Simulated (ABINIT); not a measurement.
Planning a run of ABINIT 10.8.3 on CaF2 (Fluorite). The input:

```
acell 3*1.0 Angstrom
rprim 
  -0.000000000000 2.731000000000 2.731000000000
  2.731000000000 0.000000000000 2.731000000000
  2.731000000000 2.731000000000 -0.000000000000
ntypat 2
znucl 20 9
natom 3
typat 1 2 2
xred 
  0.000000000000 0.000000000000 0.000000000000
  0.250000000000 0.250000000000 0.250000000000
  0.750000000000 0.750000000000 0.750000000000
pp_dirpath "pseudos"
pseudos "Ca.upf, F.upf"
ecut 36
ngkpt 4 4 4
nshiftk 1
shiftk 0 0 0
kptopt 1
chksymbreak 0
istwfk *1
occopt 1
irdwfk 1
optdriver 4
nband 118
gwcalctyp 10
ecutsigx 36
symsigma 1
nkptgw 8
kptgw 
  0.0000000000 0.0000000000 0.0000000000
  0.2500000000 0.0000000000 0.0000000000
  0.5000000000 0.0000000000 0.0000000000
  0.2500000000 0.2500000000 0.0000000000
  0.5000000000 0.2500000000 0.0000000000
  -0.2500000000 0.2500000000 0.0000000000
  0.5000000000 0.5000000000 0.0000000000
  -0.2500000000 0.5000000000 0.2500000000
bdgw 
  7 18
  7 18
  7 18
  7 18
  7 18
  7 18
  7 18
  7 18
ecuteps 6
irdscr 1
ppmodel 1
irdqps 1
indata_prefix "in"
outdata_prefix "out"
tmpdata_prefix "tmp"
```

```sh
OMP_NUM_THREADS=1 mpirun -n 8 abinit run.abi > log
```

Estimate wall time and host memory on 8 MPI ranks of Intel Xeon 6975P-C (Granite Rapids), shared host.

It took 38 s; on shared hardware allow 19 s to 77 s. Peak host memory was 1.9 GiB.

[Paths, hosts, dates, memory and timing lines, banners, echoed tables and standing remarks are left out of the program output.]

[Logs are printed without paths, hosts, clocks, repeated set-up lines and the standing remarks that a program may print on its own settings, such as how far it seeks lower states.]

[Runs of the session that timed out or met a known fault of the program may be left out.]

[Hosts, paths, dates, database ids (printed as entryN), source tags and the programs' standing remarks are cut or masked in the printed files.]

[G0W0 gaps are taken among the corrected bands and points alone; a level outside them can change the order at an edge.]

[Where the unnamed code stands beside ABINIT at settings called matched, ABINIT's density can come from a denser mesh and the files from another edition; pairs whose starting gaps differed by over 0.03 eV were left out, so agreement reads better than it is.]
